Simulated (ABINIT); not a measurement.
# Mg2Si (Fm-3m): G0W0 with ABINIT, start to end, part 2 of 3

How does a plane-wave GW calculation on Mg2Si (Fm-3m) run from the first input to the gap?

ABINIT 10.8.3; PBE and many-body steps on it, plane waves. Known limits of the many-body steps: not at the basis limit; mesh may overstate the screening; coarse k mesh.

So far. Step 2 (Ground state): The gap is indirect, with the least direct gap 1.66 eV higher.

**3. Bands along the symmetry lines**

Level of this step: DFT, PBE, plane waves, norm-conserving pseudopotentials (ABINIT).

Levels along a band path, at the cheap level, show where the edges lie and whether the meshes to come will hold them.

Contents of run.abi:

```
acell 3*1.0 Angstrom
rprim 
  -0.000000000000 3.175000000000 3.175000000000
  3.175000000000 -0.000000000000 3.175000000000
  3.175000000000 3.175000000000 -0.000000000000
ntypat 2
znucl 12 14
natom 3
typat 1 1 2
xred 
  0.250000000000 0.250000000000 0.250000000000
  0.750000000000 0.750000000000 0.750000000000
  0.000000000000 0.000000000000 0.000000000000
pp_dirpath "pseudos"
pseudos "Mg.upf, Si.upf"
ecut 38
iscf -2
irdden 1
kptopt 0
nkpt 50
kpt 
  0.00000000 0.00000000 0.00000000
  0.06250000 0.00000000 0.06250000
  0.12500000 0.00000000 0.12500000
  0.18750000 0.00000000 0.18750000
  0.25000000 0.00000000 0.25000000
  0.31250000 0.00000000 0.31250000
  0.37500000 0.00000000 0.37500000
  0.43750000 0.00000000 0.43750000
  0.50000000 0.00000000 0.50000000
  0.51562500 0.03125000 0.51562500
  0.53125000 0.06250000 0.53125000
  0.54687500 0.09375000 0.54687500
  0.56250000 0.12500000 0.56250000
  0.57812500 0.15625000 0.57812500
  0.59375000 0.18750000 0.59375000
  0.60937500 0.21875000 0.60937500
  0.62500000 0.25000000 0.62500000
  0.37500000 0.37500000 0.75000000
  0.32812500 0.32812500 0.65625000
  0.28125000 0.28125000 0.56250000
  0.23437500 0.23437500 0.46875000
  0.18750000 0.18750000 0.37500000
  0.14062500 0.14062500 0.28125000
  0.09375000 0.09375000 0.18750000
  0.04687500 0.04687500 0.09375000
  0.00000000 0.00000000 0.00000000
  0.06250000 0.06250000 0.06250000
  0.12500000 0.12500000 0.12500000
  0.18750000 0.18750000 0.18750000
  0.25000000 0.25000000 0.25000000
  0.31250000 0.31250000 0.31250000
  0.37500000 0.37500000 0.37500000
  0.43750000 0.43750000 0.43750000
  0.50000000 0.50000000 0.50000000
  0.50000000 0.46875000 0.53125000
  0.50000000 0.43750000 0.56250000
  0.50000000 0.40625000 0.59375000
  0.50000000 0.37500000 0.62500000
  0.50000000 0.34375000 0.65625000
  0.50000000 0.31250000 0.68750000
  0.50000000 0.28125000 0.71875000
  0.50000000 0.25000000 0.75000000
  0.50000000 0.21875000 0.71875000
  0.50000000 0.18750000 0.68750000
  0.50000000 0.15625000 0.65625000
  0.50000000 0.12500000 0.62500000
  0.50000000 0.09375000 0.59375000
  0.50000000 0.06250000 0.56250000
  0.50000000 0.03125000 0.53125000
  0.50000000 0.00000000 0.50000000
istwfk *1
nband 19
nbdbuf 2
tolwfr 1e-08
nstep 40
prtwf 0
prtvol 0
indata_prefix "in"
outdata_prefix "out"
tmpdata_prefix "tmp"
```

Started as:

```bash
> OMP_NUM_THREADS=1 mpirun -n 4 abinit run.abi > log
```

Numbers of over 12 decimals in the logs are rounded to 6 here.

What it wrote:

```text
.Version 10.8.3 of ABINIT. v10.8.2 released Aug 2026.

 Symmetries : space group Fm -3 m (#225); Bravais cF (face-center cubic)
[... echo of the input left out ...]
== DATASET  1 ==================================================================
-   mpi_nproc: 4, omp_nthreads: 1 (-1 if OMP is not activated)

--- !DatasetInfo
iteration_state: {dtset: 1, }
dimensions: {natom: 3, nkpt: 50, mband: 19, nsppol: 1, nspinor: 1, nspden: 1, mpw: 4909, }
cutoff_energies: {ecut:  38.0, pawecutdg:  -1.0, }
electrons: {nelect:   2.40000000E+01, charge:   0.00000000E+00, occopt:   1.00000000E+00, tsmear:   1.00000000E-02, }

 Real(R)+Recip(G) space primitive vectors, cartesian coordinates (Bohr,Bohr^-1):
 R(1)=  0.0000000  5.9998804  5.9998804  G(1)= -0.0833350  0.0833350  0.0833350
 R(2)=  5.9998804  0.0000000  5.9998804  G(2)=  0.0833350 -0.0833350  0.0833350
 R(3)=  5.9998804  5.9998804  0.0000000  G(3)=  0.0833350  0.0833350 -0.0833350
 Unit cell volume ucvol=  4.3197418E+02 bohr^3
 Angles (23,13,12)=  6.00000000E+01  6.00000000E+01  6.00000000E+01 degrees

 getcut: wavevector=  0.0000  0.0000  0.0000  ngfft=  48  48  48
         ecut(hartree)=     38.000   => boxcut(ratio)=   2.03858

--- Pseudopotential description ------------------------------------------------
- Mg Generated using ONCVPSP code by D. R. Hamann
- 12.00000  10.00000  171031                  znucl, zion, pspdat
12 -101130 1 -1 1510                          pspcod,pspxc,lmax,lloc,mmax
     nproj     2     2     0
  pspatm : epsatm=    9.22893308
         --- l  ekb(1:nproj) -->
             0    2.250005   -0.808630
             1   -6.469357   -2.503313
 pspatm: atomic psp has been read  and splines computed

- Si Generated using ONCVPSP code by D. R. Hamann
- 14.00000   4.00000  171031                  znucl, zion, pspdat
12 -101130 2 -1 1510                          pspcod,pspxc,lmax,lloc,mmax
     nproj     2     2     2
  pspatm : epsatm=    9.34321561
         --- l  ekb(1:nproj) -->
             0    5.168965    0.829883
[...]
pspatm: atomic psp has been read  and splines computed

--------------------------------------------------------------------------------

================================================================================
 prteigrs : about to open file out_EIG
 Non-SCF case, kpt    1 (  0.00000  0.00000  0.00000), residuals and eigenvalues=
  2.82E-09  4.71E-09  7.72E-10  2.64E-09  5.81E-09  1.37E-09  3.16E-09  6.85E-09
  2.23E-09  1.63E-09  6.77E-09  5.27E-09  7.30E-09  1.52E-09  2.74E-09  3.07E-09
[...]
-2.6410E+00 -2.6409E+00 -1.4200E+00 -1.4200E+00 -1.4200E+00 -1.4195E+00
 -1.4195E+00 -1.4195E+00 -1.8403E-01  1.5113E-01  1.5113E-01  1.5113E-01
  2.1953E-01  2.4535E-01  2.4535E-01  2.4535E-01  3.5959E-01  3.5959E-01
  3.8915E-01
 Non-SCF case, kpt    2 (  0.06250  0.00000  0.06250), residuals and eigenvalues=
  2.61E-09  4.21E-09  2.08E-09  3.65E-09  3.04E-09  4.01E-09  5.77E-09  2.37E-09
[...]
3.9846E-01
 Non-SCF case, kpt    3 (  0.12500  0.00000  0.12500), residuals and eigenvalues=
[...]
4.2985E-01
[...]
Non-SCF case, kpt   49 (  0.50000  0.03125  0.53125), residuals and eigenvalues=
[...]
4.7995E-01
 Non-SCF case, kpt   50 (  0.50000  0.00000  0.50000), residuals and eigenvalues=
[...]
-1.4195E+00 -1.4194E+00 -1.1089E-01 -1.1992E-02  7.9562E-02  7.9562E-02
  1.5858E-01  1.6609E-01  4.4282E-01  4.4282E-01  4.6018E-01  4.6018E-01
  4.7538E-01

--- !ResultsGS
iteration_state: {dtset: 1, }
comment   : Summary of ground state results
lattice_vectors:
- [ -0.0000000,   5.9998804,   5.9998804, ]
- [  5.9998804,  -0.0000000,   5.9998804, ]
- [  5.9998804,   5.9998804,  -0.0000000, ]
lattice_lengths: [   8.48511,    8.48511,    8.48511, ]
lattice_angles: [ 60.000,  60.000,  60.000, ] # degrees, (23, 13, 12)
lattice_volume:   4.3197418E+02
convergence: {deltae:  0.000E+00, res2:  0.000E+00, residm:  9.983E-09, diffor:  0.000E+00, }
etotal    :  -1.23040071E+02
entropy   :   0.00000000E+00
fermie    :   1.51128634E-01
cartesian_stress_tensor: null
pressure_GPa: null
xred      :
- [  2.5000E-01,   2.5000E-01,   2.5000E-01, Mg]
- [  7.5000E-01,   7.5000E-01,   7.5000E-01, Mg]
- [  0.0000E+00,   0.0000E+00,   0.0000E+00, Si]
cartesian_forces: null
force_length_stats: {min: null, max: null, mean: null, }

 Integrated electronic density in atomic spheres:
 ------------------------------------------------
 Atom  Sphere_radius  Integrated_density
[...]
================================================================================

 ----iterations are completed or convergence reached----

 Mean square residual over all n,k,spin=   41.649E-10; max=  99.828E-10
 reduced coordinates (array xred) for    3 atoms
[...]
cartesian coordinates (angstrom) at end:
    1      1.587500     1.587500     1.587500
    2      4.762500     4.762500     4.762500
    3      0.000000     0.000000     0.000000
 length scales=  1.889726125908  1.889726125908  1.889726125908 bohr
              =  1.000000000000  1.000000000000  1.000000000000 angstroms
 prteigrs : about to open file out_EIG
 Eigenvalues (hartree) for nkpt=  50  k points:
 kpt#   1, nband= 19, wtk=  1.00000, kpt=  0.0000  0.0000  0.0000 (reduced coord)
[...]
kpt#   2, nband= 19, wtk=  1.00000, kpt=  0.0625  0.0000  0.0625 (reduced coord)
[...]
kpt#   3, nband= 19, wtk=  1.00000, kpt=  0.1250  0.0000  0.1250 (reduced coord)
[...]
kpt#  49, nband= 19, wtk=  1.00000, kpt=  0.5000  0.0313  0.5313 (reduced coord)
[...]
0.44354    0.46027    0.47995
 kpt#  50, nband= 19, wtk=  1.00000, kpt=  0.5000  0.0000  0.5000 (reduced coord)
  -2.64096   -2.64092   -1.42018   -1.42010   -1.42010   -1.41945   -1.41945   -1.41940
  -0.11089   -0.01199    0.07956    0.07956    0.15858    0.16609    0.44282    0.44282
   0.46018    0.46018    0.47538

== END DATASET(S) ==============================================================
================================================================================

 -outvars: echo values of variables after computation  --------
            nband          19
             nkpt          50
          spgroup         225
 [... the other variables as echoed above ...]

 Calculation completed.
```

Elapsed: 17 s, on 4 MPI ranks of Arm Neoverse V1, shared host; peak memory 0.33 GiB.

Numbers from this step:

| Item | Value |
| --- | --- |
| gap | 0.2027 eV |
| k of the valence top | 0, 0, 0 |
| k of the conduction bottom | 0.5, 0, 0.5 |
| least direct gap | 1.861 eV |

The gap is 0.203 eV, as in the run before at this level.

The electronic bands at the labelled points (eV, zero at the top of the highest filled band):

```tsv
point	band 9	band 10	band 11	band 12	band 13	band 14	band 15	band 16
Γ	-9.12	0.00	0.00	0.00	1.86	2.56	2.56	2.56
halfway	-8.39	-2.42	-1.26	-1.26	1.22	1.79	4.80	4.80
X	-7.13	-4.44	-1.95	-1.95	0.20	0.41	7.94	7.94
halfway	-7.12	-4.33	-2.60	-1.87	0.39	1.26	7.04	7.29
U	-7.15	-4.01	-3.44	-1.63	0.70	2.98	5.86	6.08
jump to K	-7.15	-4.01	-3.44	-1.63	0.70	2.98	5.86	6.08
halfway	-8.32	-2.90	-1.97	-0.39	2.37	3.38	3.46	3.79
Γ	-9.12	0.00	0.00	0.00	1.86	2.56	2.56	2.56
halfway	-8.58	-2.79	-0.43	-0.43	1.65	3.02	3.02	4.82
L	-7.69	-4.76	-0.70	-0.70	1.25	2.55	2.55	5.01
halfway	-7.43	-4.38	-2.49	-1.47	2.16	2.40	4.51	5.07
W	-7.08	-3.60	-3.60	-2.66	2.67	3.57	3.57	3.90
halfway	-7.11	-4.23	-2.66	-2.37	1.17	1.50	5.87	6.01
X	-7.13	-4.44	-1.95	-1.95	0.20	0.41	7.94	7.94
```

The electronic bands as a text plot (rows in eV, shown from -8.0 to 3.9 only):

```
    3.7 |                     +++++++                +   ++
    3.2 |  ++             +     +++      ++++       +   ++ +
    2.7 |+++++           +       ++++++++++  +++++++   + ++++
    2.2 | +++                 +++  +++  +++         +++++   +
    1.7 |+   +++        +   ++        ++   ++++   +++        +
    1.2 |     ++++     +   +                   +++           ++
    0.7 |       +++++ +  ++                                   +++
    0.2 |*         ++++++            ****                       +
   -0.3 | ***                   ******  *****
   -0.8 |  ***              ****   **        ********
   -1.3 |     **           *     ****    **         ***
   -1.8 |    *  ***********     *          *         * *        *
   -2.3 |     **      *          **                   * **   ***
   -2.8 |              **     ***           *          *  ****
   -3.3 |       **       ** ****                        ** **
   -3.8 |         *       ****               **         *****
   -4.3 |          *******                     *      **     ****
   -4.8 |                                       ******
   -5.3 |
   -5.8 |
   -6.3 |
   -6.8 |
   -7.3 |          *********                          ***********
   -7.8 |         *         ****                ******
         Γ           X  U|K            Γ         L        W     X
```

**4. Empty states on the mesh, 4×4×4 mesh, 254 bands**

The sums over transitions need many empty states on a uniform mesh; this step solves for them.

Contents of run.abi:

```
acell 3*1.0 Angstrom
rprim 
  -0.000000000000 3.175000000000 3.175000000000
  3.175000000000 -0.000000000000 3.175000000000
  3.175000000000 3.175000000000 -0.000000000000
ntypat 2
znucl 12 14
natom 3
typat 1 1 2
xred 
  0.250000000000 0.250000000000 0.250000000000
  0.750000000000 0.750000000000 0.750000000000
  0.000000000000 0.000000000000 0.000000000000
pp_dirpath "pseudos"
pseudos "Mg.upf, Si.upf"
ecut 38
ngkpt 4 4 4
nshiftk 1
shiftk 0 0 0
kptopt 1
chksymbreak 0
irdden 1
istwfk *1
nband 254
prtvol 0
optdriver 6
gwr_task "HDIAGO"
paral_kgb 0
occopt 1
indata_prefix "in"
outdata_prefix "out"
tmpdata_prefix "tmp"
```

What it wrote:

```text
[banner, memory and clock lines left out]
.Version 10.8.3 of ABINIT. v10.8.2 released Aug 2026.

 Symmetries : space group Fm -3 m (#225); Bravais cF (face-center cubic)
[... echo of the input left out ...]
== DATASET  1 ==================================================================
-   mpi_nproc: 4, omp_nthreads: 1 (-1 if OMP is not activated)

--- !DatasetInfo
iteration_state: {dtset: 1, }
dimensions: {natom: 3, nkpt: 8, mband: 254, nsppol: 1, nspinor: 1, nspden: 1, mpw: 4909, }
cutoff_energies: {ecut:  38.0, pawecutdg:  -1.0, }
electrons: {nelect:   2.40000000E+01, charge:   0.00000000E+00, occopt:   1.00000000E+00, tsmear:   1.00000000E-02, }

.Using double precision arithmetic; gwpc =  8

- Reading GS density from: in_DEN

--- Pseudopotential description ------------------------------------------------
- Mg Generated using ONCVPSP code by D. R. Hamann
- 12.00000  10.00000  171031                  znucl, zion, pspdat
12 -101130 1 -1 1510                          pspcod,pspxc,lmax,lloc,mmax
     nproj     2     2     0
  pspatm : epsatm=    9.22893308
         --- l  ekb(1:nproj) -->
             0    2.250005   -0.808630
             1   -6.469357   -2.503313
 pspatm: atomic psp has been read  and splines computed

- Si Generated using ONCVPSP code by D. R. Hamann
- 14.00000   4.00000  171031                  znucl, zion, pspdat
12 -101130 2 -1 1510                          pspcod,pspxc,lmax,lloc,mmax
     nproj     2     2     2
  pspatm : epsatm=    9.34321561
         --- l  ekb(1:nproj) -->
             0    5.168965    0.829883
             1    2.571282    0.578307
             2   -2.427311   -0.488097
 pspatm: atomic psp has been read  and splines computed

   6.67225963E+02                                ecore*ucvol(ha*bohr**3)

 Total charge density [el/Bohr^3]
)     Maximum=    3.3929E+00  at reduced coord.    0.7292    0.7708    0.7917
)     Minimum=    1.5886E-03  at reduced coord.    0.0000    0.0000    0.0000
   Integrated=    2.4000E+01

 === KS gaps after direct diagonalization ===
 Indirect band gap semiconductor
 Fundamental gap:     0.203 (eV)
   VBM:     4.112 (eV) at k: [ 0.0000E+00,  0.0000E+00,  0.0000E+00]
   CBM:     4.315 (eV) at k: [ 5.0000E-01,  5.0000E-01,  0.0000E+00]
 Direct gap:         1.861 (eV) at k: [ 0.0000E+00,  0.0000E+00,  0.0000E+00]

== END DATASET(S) ==============================================================

 -outvars: echo values of variables after computation  --------
           etotal      0.0000000000E+00
            nband         254
             nkpt           8
          spgroup         225
 [... the other variables as echoed above ...]

 Calculation completed.
```

Elapsed: 2.5 min, on 4 MPI ranks; peak memory 5.3 GiB.

Numbers from this step:

- gap: 0.2028 eV
- k of the valence top: 0, 0, 0
- k of the conduction bottom: 0.5, 0.5, 0
- least direct gap: 1.861 eV
- k points computed: 8
- lowest point of the top converged band, above the valence top: 125.2085 eV

On this mesh the gap is 0.203 eV.

**5. Screening, 4×4×4 mesh, 246 bands, screening to 195.9 eV**

The RPA dielectric matrix is built and inverted for each q.

This step: RPA screening on PBE, plane waves, norm-conserving pseudopotentials.

run.abi: that of step 4 with these lines changed.

```diff
@@ -21,10 +21,11 @@
 chksymbreak 0
-irdden 1
 istwfk *1
-nband 254
-prtvol 0
-optdriver 6
-gwr_task "HDIAGO"
-paral_kgb 0
 occopt 1
+irdwfk 1
+optdriver 3
+nband 246
+ecuteps 7.2
+inclvkb 2
+awtr 1
+symchi 1
 indata_prefix "in"
```

What it wrote:

```text
.Version 10.8.3 of ABINIT. v10.8.2 released Aug 2026.

 Symmetries : space group Fm -3 m (#225); Bravais cF (face-center cubic)
[... echo of the input left out ...]
== DATASET  1 ==================================================================
-   mpi_nproc: 4, omp_nthreads: 1 (-1 if OMP is not activated)

--- !DatasetInfo
iteration_state: {dtset: 1, }
dimensions: {natom: 3, nkpt: 8, mband: 246, nsppol: 1, nspinor: 1, nspden: 1, mpw: 4909, }
cutoff_energies: {ecut:  38.0, pawecutdg:  -1.0, }
electrons: {nelect:   2.40000000E+01, charge:   0.00000000E+00, occopt:   1.00000000E+00, tsmear:   1.00000000E-02, }

 SCREENING: Calculation of the susceptibility and dielectric matrices

 Based on a program developped by R.W. Godby, V. Olevano, G. Onida, and L. Reining.
 Incorporated in ABINIT by V. Olevano, G.-M. Rignanese, and M. Torrent.
.Using double precision arithmetic ; gwpc =  8

[... cell and pseudopotentials left out ...]
--------------------------------------------------------------------------------

 ==== K-mesh for the wavefunctions ====
 Number of points in the irreducible wedge :     8
[... list of points left out ...]
 Together with 48 symmetry operations and time-reversal symmetry
 yields    64 points in the full Brillouin Zone.

 ==== Q-mesh for the screening function ====
 Number of points in the irreducible wedge :     8
[... list of points left out ...]
 Together with 48 symmetry operations and time-reversal symmetry
 yields    64 points in the full Brillouin Zone.

 setmesh: FFT mesh size selected  =    36x   36x   36
          total number of points  =        46656

 vcoul_init : cutoff-mode = AUXILIARY_FUNCTION
 q-points for optical limit:   1
     1)      0.000010    0.000020    0.000030

- screening: taking advantage of time-reversal symmetry
- Maximum band index for partially occupied states nbvw = 12
- Remaining bands to be divided among processors   nbcw = 234
- Number of bands treated by each node ~58

 Number of electrons calculated from density =   24.0000; Expected =   24.0000
 average of density, n =  0.055559
 r_s =    1.6257
 omega_plasma =   22.7370 [eV]

 calculating chi0 at frequencies [eV] :
  1    0.000000E+00    0.000000E+00
  2    0.000000E+00    2.273696E+01

--------------------------------------------------------------------------------
  q-point number  1        q = ( 0.000000, 0.000000, 0.000000) [r.l.u.]
--------------------------------------------------------------------------------
[... chi0 elements left out ...]
 For q-point:  0.000010 0.000020 0.000030
  dielectric constant =  27.7265
  dielectric constant without local fields =  31.6028

  Average fulfillment of the sum rule on Im[epsilon] for q-point    1 :     73.73  [%]
[... wings left out ...]
  q-point number  2        q = ( 0.250000, 0.000000, 0.000000) [r.l.u.]
--------------------------------------------------------------------------------
[... chi0 elements left out ...]
  Average fulfillment of the sum rule on Im[epsilon] for q-point    2 :     79.13  [%]

 [... 6 further q-points ...]
```

It took 2.6 min on 4 MPI ranks; peak memory 2.2 GiB; 10 min of CPU time.

Numbers from this step:

| Quantity | Value |
| --- | --- |
| ε∞ with local fields, on this mesh, along the program's q direction | 27.73 |
| the same without local fields | 31.60 |
| plasma frequency | 22.74 eV |
| plane waves in the screening matrix | 411 |

Local fields lower ε∞ by 12 %.

[end of part 2 of 3]

[Paths, hosts, dates, memory and timing lines, banners, echoed tables and standing remarks are left out of the program output.]

[Logs are printed without paths, hosts, clocks, repeated set-up lines and the standing remarks that a program may print on its own settings, such as how far it seeks lower states.]

[Runs of the session that timed out or met a known fault of the program may be left out.]

[Hosts, paths, dates, database ids (printed as entryN), source tags and the programs' standing remarks are cut or masked in the printed files.]

[G0W0 gaps are taken among the corrected bands and points alone; a level outside them can change the order at an edge.]

[Where the unnamed code stands beside ABINIT at settings called matched, ABINIT's density can come from a denser mesh and the files from another edition; pairs whose starting gaps differed by over 0.03 eV were left out, so agreement reads better than it is.]
